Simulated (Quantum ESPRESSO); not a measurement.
# Al2CoO4: which magnetic order is lowest, part 2 of 2

Aim: find out which collinear order of Al2CoO4 costs least.

Quantum ESPRESSO 7.5; PBE with U = 3.5 eV on Co d (ortho-atomic projectors); plane waves with GBRV 1.5 PBE potentials, no spin-orbit coupling.

So far, absolute magnetization (μB): step 2 (run 1, typed as ferro ++) 6.11.

**3. Run 2, typed as antiferro +−**

File pw.in:

```
&CONTROL
  calculation = 'scf'
  prefix = 'pwscf'
  outdir = './tmp'
  pseudo_dir = './pseudo'
  disk_io = 'nowf'
/
&SYSTEM
  ibrav = 0
  celldm(1) = 8
  nat = 14
  ntyp = 4
  ecutwfc = 40
  ecutrho = 280
  nbnd = 63
  occupations = 'smearing'
  smearing = 'fd'
  degauss = 0.00146997
  nspin = 2
  starting_magnetization(1) = 0
  starting_magnetization(2) = 0.1765
  starting_magnetization(3) = -0.1765
  starting_magnetization(4) = 0
/
&ELECTRONS
  conv_thr = 2.8d-08
  electron_maxstep = 150
  mixing_beta = 0.3
/
ATOMIC_SPECIES
Al     26.9815 al_pbe_v1.uspp.F.UPF
Co1    58.9332 co_pbe_v1.2.uspp.F.UPF
Co2    58.9332 co_pbe_v1.2.uspp.F.UPF
O      15.9990 o_pbe_v1.2.uspp.F.UPF
CELL_PARAMETERS alat
   0.0000000000000    0.9543597934343    0.9543597934343
   0.9543597934343    0.0000000000000    0.9543597934343
   0.9543597934343    0.9543597934343    0.0000000000000
ATOMIC_POSITIONS crystal
Al      0.6250000000    0.1250000000    0.6250000000
Al      0.1250000000    0.6250000000    0.6250000000
Al      0.6250000000    0.6250000000    0.1250000000
Al      0.6250000000    0.6250000000    0.6250000000
Co1     0.0000000000    0.0000000000    0.0000000000
Co2     0.2500000000    0.2500000000    0.2500000000
O       0.3894718400    0.8315844900    0.3894718400
O       0.8605281600    0.8605281600    0.8605281600
O       0.3894718400    0.3894718400    0.8315844900
O       0.8315844900    0.3894718400    0.3894718400
O       0.4184155100    0.8605281600    0.8605281600
O       0.8605281600    0.8605281600    0.4184155100
O       0.3894718400    0.3894718400    0.3894718400
O       0.8605281600    0.4184155100    0.8605281600
K_POINTS automatic
6 6 6 0 0 0
HUBBARD {ortho-atomic}
U Co1-3d 3.5000
U Co2-3d 3.5000
```

Run with:

```sh
OMP_NUM_THREADS=1 mpirun -n 2 pw.x -nk 2 -in pw.in > pw.out
```

The program printed:

```text
[banner, memory and clock lines left out]
Program PWSCF v.7.5 starts

     Message from routine setup:
     using ibrav=0 with symmetry is DISCOURAGED, use correct ibrav instead

     bravais-lattice index     =            0
     lattice parameter (alat)  =       8.0000  a.u.
     unit-cell volume          =     890.0950 (a.u.)^3
     number of atoms/cell      =           14
     number of atomic types    =            4
     number of electrons       =        94.00
     number of Kohn-Sham states=           63
     kinetic-energy cutoff     =      40.0000  Ry
     charge density cutoff     =     280.0000  Ry
     scf convergence threshold =      2.8E-08
     mixing beta               =       0.3000
     number of iterations used =            8  plain     mixing
     Exchange-correlation= SLA  PW   PBE  PBE
                           (   1   4   3   4   0   0   0)
     Hubbard projectors: ortho-atomic
     Hubbard parameters of DFT+U (Dudarev formulation) in eV:
     U(Co1-3d) =  3.5000
     U(Co2-3d) =  3.5000

     Internal variables: lda_plus_u =T, lda_plus_u_kind = 0

     Internal variables: orbital_resolved =F, hub_pot_fix =F, apply_U = F

     celldm(1)=   8.000000  celldm(2)=   0.000000  celldm(3)=   0.000000
     celldm(4)=   0.000000  celldm(5)=   0.000000  celldm(6)=   0.000000

     crystal axes: (cart. coord. in units of alat)
               a(1) = (   0.000000   0.954360   0.954360 )
               a(2) = (   0.954360   0.000000   0.954360 )
               a(3) = (   0.954360   0.954360   0.000000 )

     reciprocal axes: (cart. coord. in units 2 pi/alat)
               b(1) = ( -0.523911  0.523911  0.523911 )
               b(2) = (  0.523911 -0.523911  0.523911 )
               b(3) = (  0.523911  0.523911 -0.523911 )

     PseudoPot. # 1 for Al read from file:
     al_pbe_v1.uspp.F.UPF
     Pseudo is Ultrasoft + core correction, Zval =  3.0

     PseudoPot. # 2 for Co read from file:
     co_pbe_v1.2.uspp.F.UPF
     Pseudo is Ultrasoft + core correction, Zval = 17.0

     PseudoPot. # 3 for Co read from file:
     co_pbe_v1.2.uspp.F.UPF
     Pseudo is Ultrasoft + core correction, Zval = 17.0

     PseudoPot. # 4 for O  read from file:
     o_pbe_v1.2.uspp.F.UPF
     Pseudo is Ultrasoft + core correction, Zval =  6.0

     atomic species   valence    mass     pseudopotential
     Al                3.00    26.98150     Al( 1.00)
     Co1              17.00    58.93320     Co( 1.00)
     Co2              17.00    58.93320     Co( 1.00)
     O                 6.00    15.99900     O ( 1.00)

     Starting magnetic structure
     atomic species   magnetization
     Al              0.000
     Co1             0.176
     Co2            -0.176
     O               0.000

     24 Sym. Ops. (no inversion) found

   Cartesian axes

     site n.     atom                  positions (alat units)
         1        Al     tau(   1) = (   0.7157698   1.1929497   0.7157698  )
         2        Al     tau(   2) = (   1.1929497   0.7157698   0.7157698  )
         3        Al     tau(   3) = (   0.7157698   0.7157698   1.1929497  )
         4        Al     tau(   4) = (   1.1929497   1.1929497   1.1929497  )
         5        Co1    tau(   5) = (   0.0000000   0.0000000   0.0000000  )
         6        Co2    tau(   6) = (   0.4771799   0.4771799   0.4771799  )
         7        O      tau(   7) = (   1.1653271   0.7433925   1.1653271  )
         8        O      tau(   8) = (   1.6425070   1.6425070   1.6425070  )
         9        O      tau(   9) = (   1.1653271   1.1653271   0.7433925  )
        10        O      tau(  10) = (   0.7433925   1.1653271   1.1653271  )
        11        O      tau(  11) = (   1.6425070   1.2205724   1.2205724  )
        12        O      tau(  12) = (   1.2205724   1.2205724   1.6425070  )
        13        O      tau(  13) = (   0.7433925   0.7433925   0.7433925  )
        14        O      tau(  14) = (   1.2205724   1.6425070   1.2205724  )

     number of k points=    16  Fermi-Dirac smearing, width (Ry)=  0.0015
                       cart. coord. in units 2pi/alat
        k(    1) = (   0.0000000   0.0000000   0.0000000), wk =   0.0046296
        k(    2) = (   0.0873186   0.0873186  -0.0873186), wk =   0.0370370
        k(    3) = (   0.1746371   0.1746371  -0.1746371), wk =   0.0370370
        k(    4) = (  -0.2619557  -0.2619557   0.2619557), wk =   0.0185185
        k(    5) = (   0.1746371   0.0000000  -0.0000000), wk =   0.0277778
        [... 11 further k-points ...]

     Dense  grid:    70481 G-vectors     FFT dimensions: (  60,  60,  60)

     Smooth grid:    30467 G-vectors     FFT dimensions: (  45,  45,  45)

     Check: negative core charge=   -0.000013
     Generating pointlists ...
     new r_m :   0.1861 (alat units)  1.4891 (a.u.) for type    1
     new r_m :   0.1902 (alat units)  1.5216 (a.u.) for type    2
     new r_m :   0.1902 (alat units)  1.5216 (a.u.) for type    3
     new r_m :   0.1861 (alat units)  1.4891 (a.u.) for type    4

     Initial potential from superposition of free atoms

     starting charge      91.9901, renormalised to      94.0000

     STARTING HUBBARD OCCUPATIONS:

     =================== HUBBARD OCCUPATIONS ===================
     ------------------------ ATOM    5 ------------------------
     Tr[ns(  5)] (up, down, total) =   5.00000  2.00000  7.00000
     Atomic magnetic moment for atom   5 =   3.00000
     [... lines left out ...]
     ------------------------ ATOM    6 ------------------------
     Tr[ns(  6)] (up, down, total) =   2.00000  5.00000  7.00000
     Atomic magnetic moment for atom   6 =  -3.00000
     [... lines left out ...]
     Number of occupied Hubbard levels =   14.0000

     Atomic wfc used for Hubbard projectors are orthogonalized

     Starting wfcs are   74 randomized atomic wfcs

     Self-consistent Calculation

     iteration #  1     ecut=    40.00 Ry     beta= 0.30
     Davidson diagonalization with overlap
     ethr =  1.00E-02,  avg # of iterations =  4.4

     =================== HUBBARD OCCUPATIONS ===================
     ------------------------ ATOM    5 ------------------------
     Tr[ns(  5)] (up, down, total) =   4.81629  1.38281  6.19910
     Atomic magnetic moment for atom   5 =   3.43348
     [... lines left out ...]
     ------------------------ ATOM    6 ------------------------
     Tr[ns(  6)] (up, down, total) =   1.38291  4.81622  6.19913
     Atomic magnetic moment for atom   6 =  -3.43331
     [... lines left out ...]
     Number of occupied Hubbard levels =   12.3982

     total energy              =    -881.45587164 Ry
     estimated scf accuracy    <       5.44254056 Ry

     total magnetization       =     0.00 Bohr mag/cell
     absolute magnetization    =     7.38 Bohr mag/cell

     iteration #  2     ecut=    40.00 Ry     beta= 0.30
     Davidson diagonalization with overlap
     ethr =  5.79E-03,  avg # of iterations =  2.0

     total energy              =    -882.84484126 Ry
     estimated scf accuracy    <       2.40882767 Ry

     total magnetization       =     0.00 Bohr mag/cell
     absolute magnetization    =     5.88 Bohr mag/cell

     [... further iterations left out ...]

     iteration # 11     ecut=    40.00 Ry     beta= 0.30
     Davidson diagonalization with overlap
     ethr =  1.48E-10,  avg # of iterations =  2.0

     total energy              =    -883.31751306 Ry
     estimated scf accuracy    <       0.00000012 Ry

     total magnetization       =    -0.00 Bohr mag/cell
     absolute magnetization    =     5.97 Bohr mag/cell

     iteration # 12     ecut=    40.00 Ry     beta= 0.30
     Davidson diagonalization with overlap
     ethr =  1.23E-10,  avg # of iterations =  2.1

     Magnetic moment per site  (integrated on atomic sphere of radius R)
     atom   1 (R=0.186)  charge=  0.4556  magn=  0.0000
     atom   2 (R=0.186)  charge=  0.4556  magn=  0.0000
     atom   3 (R=0.186)  charge=  0.4556  magn=  0.0000
     atom   4 (R=0.186)  charge=  0.4556  magn=  0.0000
     atom   5 (R=0.190)  charge= 14.2069  magn=  2.4665
     atom   6 (R=0.190)  charge= 14.2069  magn= -2.4665
     atom   7 (R=0.186)  charge=  5.4205  magn= -0.0445
     atom   8 (R=0.186)  charge=  5.4205  magn=  0.0445
     atom   9 (R=0.186)  charge=  5.4205  magn= -0.0445
     atom  10 (R=0.186)  charge=  5.4205  magn= -0.0445
     atom  11 (R=0.186)  charge=  5.4205  magn=  0.0445
     atom  12 (R=0.186)  charge=  5.4205  magn=  0.0445
     atom  13 (R=0.186)  charge=  5.4205  magn= -0.0445
     atom  14 (R=0.186)  charge=  5.4205  magn=  0.0445

     End of self-consistent calculation

     =================== HUBBARD OCCUPATIONS ===================
     ------------------------ ATOM    5 ------------------------
     Tr[ns(  5)] (up, down, total) =   4.95574  2.29568  7.25142
     Atomic magnetic moment for atom   5 =   2.66006
     [... lines left out ...]
     ------------------------ ATOM    6 ------------------------
     Tr[ns(  6)] (up, down, total) =   2.29568  4.95574  7.25142
     Atomic magnetic moment for atom   6 =  -2.66006
     [... lines left out ...]
     Number of occupied Hubbard levels =   14.5028

     [... lines left out ...]
     the Fermi energy is    11.1708 ev

!    total energy              =    -883.31751331 Ry
     estimated scf accuracy    <       0.00000002 Ry
     smearing contrib. (-TS)   =       0.00000000 Ry
     internal energy E=F+TS    =    -883.31751331 Ry

     The total energy is F=E-TS. E is the sum of the following terms:
     one-electron contribution =    -536.68958228 Ry
     hartree contribution      =     325.44895642 Ry
     xc contribution           =    -142.74181236 Ry
     ewald contribution        =    -529.42255022 Ry
     Hubbard energy            =       0.08747514 Ry

     total magnetization       =    -0.00 Bohr mag/cell
     absolute magnetization    =     5.97 Bohr mag/cell

     convergence has been achieved in  12 iterations
```

Run time: 1.8 min. Hardware: 2 MPI ranks of Arm Neoverse V2, shared host; peak memory 0.63 GiB; 3.7 min of CPU time.

Spin moment in the atom's sphere by atom:

```csv
atom,spin moment in the atom's sphere (μB)
Al1,0.00
Al2,0.00
Al3,0.00
Al4,0.00
Co5,2.47
Co6,-2.47
O7,-0.04
O8,0.04
O9,-0.04
O10,-0.04
O11,0.04
O12,0.04
O13,-0.04
O14,0.04
```

This step gave:

* smearing term TS: 0 eV
* magnetization: 0 μB
* absolute magnetization: 5.969 μB
* final state: antiferromagnetic

**4. Energies of the orders**

An order is kept where moments of 0.15 μB or more survive with the typed signs; meshes match where a doubled cell samples the same k points as the first cell.

Orders:

```csv
start,final state,typed order kept,energy over the lowest (meV a seeded atom),largest site moment (μB),net moment (μB a cell of the first run),mesh matched,CPU time (s)
ferro ++,ferromagnetic,yes,1730,2.497,6,yes,248.9
antiferro +-,antiferromagnetic,yes,0,2.467,0,yes,219.3
```

**5. Fillings of the first corrected shells**

```csv
start,type,spin,occupation numbers
ferro ++,Co,up,0.988 0.988 0.988 0.998 0.998
ferro ++,Co,down,0.039 0.039 0.722 0.722 0.722
ferro ++,Co,up,0.988 0.988 0.988 0.998 0.998
ferro ++,Co,down,0.039 0.039 0.722 0.722 0.722
antiferro +-,Co1,up,0.987 0.987 0.987 0.997 0.997
antiferro +-,Co1,down,0.104 0.104 0.104 0.992 0.992
antiferro +-,Co2,up,0.104 0.104 0.104 0.992 0.992
antiferro +-,Co2,down,0.987 0.987 0.987 0.997 0.997
```

**6. Summary of results**

* moments, largest by run: 2.50, 2.47 μB
* spread of the energies of the runs with moments: 1730 meV a seeded atom

**Reading.** Under a U these runs seem to end in unlike orbital states: the fillings of their corrected shells differ, or their energies lie too far apart for exchange alone. The differences are then no exchange energies, and the ranking says little of the magnetic order. Seeding all runs from one set of occupation matrices is the usual remedy.

[Logs and program files are shortened in this print: banners, set-up blocks, solver, clock and traceback lines can be left out without a mark of their own.]

[Logs are printed without paths, hosts, clocks, repeated set-up lines and the standing remarks that a program may print on its own settings, such as how far it seeks lower states.]

[Hosts, paths, dates, database ids (printed as entryN), source tags and the programs' standing remarks are cut or masked in the printed files.]

[Where a cell is said to come from a database of computed structures, the database is the Materials Project.]
